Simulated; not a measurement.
# The hydrogen interstitial H_i (12-fold void) in MgAl2C2 (P-3m1) at charge −1, part 3 of 3

Wanted: the geometry of H_i (12-fold void) at charge −1 in MgAl2C2 (P-3m1), and the states that it brings. We take a cell of 90 host atoms with 1 H put in.

Plane-wave PAW DFT, LDA; relaxation and single points of a defect supercell at fixed charge in a uniform background.

So far. Step 3 (Single point): Under LDA at the first k-point of a 2×2×2 shifted mesh, the highest filled state is spread over 12 of 91 atoms, and the lowest empty one, 1.95 eV above it, is spread over 82 of 91 atoms.

### Step 4. One more run at this charge

Level of this step: plane-wave PAW DFT, LDA; relaxation of a defect supercell at fixed charge, one choice changed.

The first relaxation is repeated from another random start, with a change in its input.

Contents of qm1.try1/input.yaml:

```yaml
crystal:
  lattice:
    - [3.34697889, 0.0, 0.0]
    - [-1.67348944, 2.89856874, 0.0]
    - [0.0, 0.0, 5.70527644]
  atoms:
    - { symbol: Mg, position: [0.0, 0.0, 0.0] }
    - { symbol: Al, position: [0.66666667, 0.33333333, 0.34951232] }
    - { symbol: Al, position: [0.33333333, 0.66666667, 0.65048768] }
    - { symbol: C, position: [0.33333333, 0.66666667, 0.26893359] }
    - { symbol: C, position: [0.66666667, 0.33333333, 0.73106641] }
  supercell: [3, 3, 2]
  defects:
    - { interstitial: { symbol: H, position: [0.666667, 0.666667, 0.25] } }
total_charge: -1
basis:
  ecutwfc: 420
  xc_grid: 2
hamiltonian:
  xc: lda
kpoints:
  mp_grid: { grid: [1, 1, 1] }
scf:
  occupations: { method: fermi_dirac, width: 0.01 }
  max_iter: 60
output:
  forces: true
  charged_corrections:
    epsilon: [7.46, 7.46, 8.63]
    static_epsilon: [15.88, 15.88, 30.78]
    defect_position: [0.666667, 0.666667, 0.25]
relax:
  f_tol: 0.02
  max_steps: 40
  random_displacement: { amplitude: 0.05, seed: 332 }
magnetization:
  spin_polarized: true
  initial_magnetization: 2
```

Command:

```bash
dft run input.yaml --threads 4 --pin off --max-ram 6594MiB --backend cpu --events-out ev --progress --plain --runs-dir out
```

Numbers of over 12 decimals in the logs are rounded to 6 here.

Output:

```text
[...]
Crystal: 91 atoms, lattice volume = 996.290 Å³
Basis set: ecut = 420 eV, 19551 PW (Γ), exchange–correlation on 144×144×160 points (8 copies of the dense FFT grid, shifted against one another)
Bands: 309, of which v1, the nominal top of the filled ones, is band 217 counted from 1 (216 counted from 0)
Symmetry: 1 space group operations
k-points: 1
[...]
Starting moments: Σ|m| = 2 μB on 91 of 91 sites
[...]
SCF iter   1: F=—  HF=-61493.242721 eV  |F-HF|=—  |Δ(HF+E_count)|=         —  Δρ=5.34e-2 (↑5.25e-2 ↓5.34e-2)  dr2=1.59e2  dr2_m=1.57e-1  M=2.000 μB ∫|m|=2.001 μB  β_m=1.00  ethr=3.10e-3  ⟨swp⟩=6.0  Hψ=2511  notcnv=0  defer=40
[...]
spin=Collinear: Kerker preconditioning applied to the charge; magnetization (m = ρ↑ − ρ↓) channel mixes plain (no charge-response kernel on spin).
SCF iter   2: F=—  HF=-61467.487731 eV  |F-HF|=—  |Δ(HF+E_count)|=         —  Δρ=3.40e-2 (↑3.29e-2 ↓3.40e-2)  dr2=6.55e1  dr2_m=9.99e-2  M=0.000 μB ∫|m|=0.235 μB  β_m=0.30  ethr=3.10e-3  ⟨swp⟩=2.0  Hψ=1020  notcnv=0  defer=161
[...]
SCF iter   8: F=—  HF=-61446.870726 eV  |F-HF|=—  |Δ(HF+E_count)|=   2.88e-3  Δρ=6.15e-4 (↑5.79e-4 ↓6.15e-4)  dr2=3.13e-4  dr2_m=3.18e-3  M=0.000 μB ∫|m|=0.050 μB  β_m=0.30  ethr=4.50e-7  ⟨swp⟩=2.5  Hψ=788  notcnv=0  defer=168
[...]
spin-set hold released at iteration 8 (site moments contracting): the magnetisation degrees of freedom join the quasi-Newton model from the next iteration; the mixer history was flushed
SCF iter   9: F=—  HF=-61446.872423 eV  |F-HF|=—  |Δ(HF+E_count)|=   1.70e-3  Δρ=4.64e-4 (↑4.39e-4 ↓4.64e-4)  dr2=1.72e-4  dr2_m=1.83e-3  M=0.000 μB ∫|m|=0.038 μB  β_m=0.65  ethr=7.21e-8  ⟨swp⟩=3.0  Hψ=955  notcnv=0  defer=168
[...]
SCF iter  12: F=-61446.874671 eV  HF=-61446.874671 eV  |F-HF|=3.66e-8  |Δ(HF+E_count)|=   5.30e-7  Δρ=2.25e-6 (↑2.25e-6 ↓1.62e-6)  dr2=1.12e-7  dr2_m=1.77e-8  M=0.000 μB ∫|m|=0.000 μB  ethr=1.98e-10  ⟨swp⟩=3.0  Hψ=1144  notcnv=0
WARN: the starting moments were not kept: the SCF closed with an absolute magnetisation of 3.2e-4 μB, where they sum to 2 μB in size (91 sites). That is at most 0.1 of that sum. [...]
SCF 1 converged in 12 iterations: F = -61446.874671 eV  dr2 = 1.12e-7
[...]
relax step   1: F+E_penalty+E_count = -61446.87467115 eV  Δ(F+E_penalty+E_count) = +0.000e0 eV  max|allowed force component| = 1.630e0 eV/Å  Δτ_max = 0.0000 Å  (12 SCF iters, dr2 threshold 1.00e-5 eV, accepted)
[...]
relax step   2: F+E_penalty+E_count = -61448.35454987 eV  Δ(F+E_penalty+E_count) = -1.480e0 eV  max|allowed force component| = 7.695e-1 eV/Å  Δτ_max = 0.1002 Å  (5 SCF iters, dr2 threshold 1.00e-4 eV, accepted)
[...]
relax step   5: F+E_penalty+E_count = -61448.79757101 eV  Δ(F+E_penalty+E_count) = -3.999e-4 eV  max|allowed force component| = 1.806e-3 eV/Å  Δτ_max = 0.0030 Å  (5 SCF iters, accepted)
NSCF: frozen V_eff on 1 k-points
[...]
SCF converged after 5 iterations
Magnetization: 0.0000 μB (217.0000 up, 217.0000 down)
Absolute magnetization: 0.0000 μB (∫|ρ↑−ρ↓|, with the PAW one-centre terms)
[...]
Per-site moments (μB) at R_I (Å): [(-1.0510711596204134e-9, 0.989876), (-1.278693432509855e-9, 0.818695), (-2.8707249087632214e-9, 0.818700), [... 88 left out ...]
Free energy (F): -61448.797571 eV
[...]
Internal energy: -61448.797571 eV  (E = F + TS)
E sigma→0 (E₀):  -61448.797571 eV
Fermi energy:    9.909563 eV
[...]
--- Forces (eV/Å), atoms counted from 1 ---
  atom   1  Mg     0.00074981    -0.00004951    -0.00064642
  atom   2  Al    -0.00016670    -0.00000257     0.00020298
  [... 39 atoms left out ...]
  atom  42  Al    -0.00008279    -0.00081071     0.00166787
  atom  43  Al    -0.00044359    -0.00071818    -0.00141042
  [... 8 atoms left out ...]
  atom  52  Al    -0.00054901     0.00074021     0.00099711
  [... 2 atoms left out ...]
  atom  55  C     -0.00136326     0.00004478     0.00039008
  [... 17 atoms left out ...]
  atom  73  Al     0.00073397    -0.00047039    -0.00105071
  [... 8 atoms left out ...]
  atom  82  Al     0.00080380     0.00088920     0.00126815
  atom  83  Al     0.00019303     0.00039085    -0.00142743
  atom  84  C     -0.00025040     0.00073297    -0.00049202
  atom  85  C      0.00107355     0.00002967     0.00180510
  [... 5 atoms left out ...]
  atom  91  H      0.00039304    -0.00002410     0.00037382
  max |Σ_I F_I| component: 3.66e-5 eV/Å
[...]
--- Band table (eV) ---
[...]
--- The result so far, ahead of a search for a lower minimum behind the relaxation; the run's own can be another ---
--- Relaxed structure (5 steps of the walk, 5 accepted, 0 SCFs on fresh bases) ---
  F+E_penalty+E_count = -61448.79757101 eV   max|allowed force component| = 1.806e-3 eV/Å
  atoms:
    - { symbol: Mg, position: [-0.002412, -0.000583, 0.002435] }
    - { symbol: Al, position: [0.221633, 0.110917, 0.175477] }
    [... 39 atoms left out ...]
    - { symbol: Al, position: [0.558439, 0.451180, 0.176195] }
    - { symbol: Al, position: [0.450797, 0.558823, 0.324736] }
    [... 8 atoms left out ...]
    - { symbol: Al, position: [0.558443, 0.774104, 0.176202] }
    [... 2 atoms left out ...]
    - { symbol: C, position: [0.552515, 0.780047, 0.369504] }
    [... 17 atoms left out ...]
    - { symbol: Al, position: [0.773724, 0.558820, 0.324734] }
    [... 8 atoms left out ...]
    - { symbol: Al, position: [0.881371, 0.774106, 0.176204] }
    - { symbol: Al, position: [0.773732, 0.881757, 0.324731] }
    - { symbol: C, position: [0.779663, 0.893620, 0.131429] }
    - { symbol: C, position: [0.893244, 0.780048, 0.369477] }
    [... 5 atoms left out ...]
    - { symbol: H, position: [0.666066, 0.666460, 0.250455] }
    [... 91 atoms left out ...]
```

Run time: 79 s. Hardware: 4 threads of Arm Neoverse V2, shared host; peak memory 1.9 GiB.

The change under test: free moment. Keys that steer the run, such as step limits, occupations and the start, can differ too, as the input shows.

Relaxation path:

```
step  energy less that of the first step (eV)  largest force component (eV/Å)
   1                                   0.0000                          1.6300
   2                                  -1.4799                          0.7695
   3                                  -1.8907                          0.2244
   4                                  -1.9225                          0.0231
   5                                  -1.9229                          0.0018
```

The atoms that moved most (Å, from the sites as typed, ahead of the random displacement, the mean shift of all atoms taken out):

```
atom      dx      dy      dz  length
Al73  -0.052   0.030  -0.011   0.061
Al42   0.000   0.060   0.011   0.061
Al52   0.052  -0.030   0.011   0.061
Al82  -0.052  -0.030   0.011   0.061
Al43   0.052   0.030  -0.011   0.061
Al83   0.000  -0.060  -0.011   0.061
 C84   0.000   0.043  -0.040   0.059
 C44  -0.037  -0.021  -0.040   0.059
```

With the change (free moment) the relaxation ends 0.000 eV below the first, level with it.

From the caveats of place-levels on the LDA run of this state at a 2×2×2 shifted mesh, each cut to its opening words:

- charge −1: how wide its charge is, is not read beside other atoms or cores, and a band state would take no correction
- charge −1: its sublattices stand up to 0.0030 Å off the host's, which by the two runs' forces adds about +0.02 eV to its energy against the host's, and moves the band [...]
- charge −1: its displacements don't fall off away from the defect: farther atoms stand 0.011 Å off the host's places

The relaxation ends 21 meV an atom lower than the displaced start, with a largest force component of 0.0018 eV/Å. No moment survives the cycle: this start ends non-magnetic.

### Step 5. Results

| Property | Result |
| --- | --- |
| charge | −1 |
| total moment | none, the run has no spin polarisation |
| energy gained in the first finished relaxation of this state as set up | 2.26 eV, from the start as set up |
| largest displacement from the places given at the start | 0.06 Å |
| neighbours of H91 | Al 2.05, Al 2.05, Al 2.05, Al 2.06, Al 2.06, Al 2.06 Å |
| correction by place-levels, image charge and alignment (LDA) | 0.09 eV |
| highest filled state at the first k-point | spread over 12 of 91 atoms |
| lowest empty state at the first k-point | 1.95 eV above it, spread over 82 of 91 atoms |

What this shows: At charge −1 the cell relaxes by 2.26 eV from its start (a figure that depends in part on that start) in its first finished relaxation; after the last one (LDA) atoms stand up to 0.06 Å from the places given at the start; at the first k-point the highest filled state is spread over 12 of 91 atoms and the lowest empty one lies 1.95 eV above it. place-levels (LDA) holds charge −1 at 0 μB, and puts (0/−1) at 0.25 eV (no change of the lowest state) above the valence top, with a gap of 1.75 eV. The energy fell by 2.257 eV from the randomly displaced start; against the sites as typed, Al52 ends farthest off, by 0.06 Å, once the mean shift is taken out. With the change (free moment) the relaxation ends 0.000 eV below the first, level with it. Keep in mind: LDA makes the gap too small and tends to spread out bound carriers; force components of up to 0.27 eV/Å remain in a run at the final settings.

[Logs are printed without paths, hosts, clocks, repeated set-up lines and the standing remarks that a program may print on its own settings, such as how far it seeks lower states.]

[Hosts, paths, dates, database ids (printed as entryN), source tags and the programs' standing remarks are cut or masked in the printed files.]

[A defect's name tells the site on which it was built; relaxed atoms can leave that site.]

[For some hosts the program warned that the k-mesh of the response run may be too coarse for force constants and the static dielectric constant; such warnings are not shown here.]
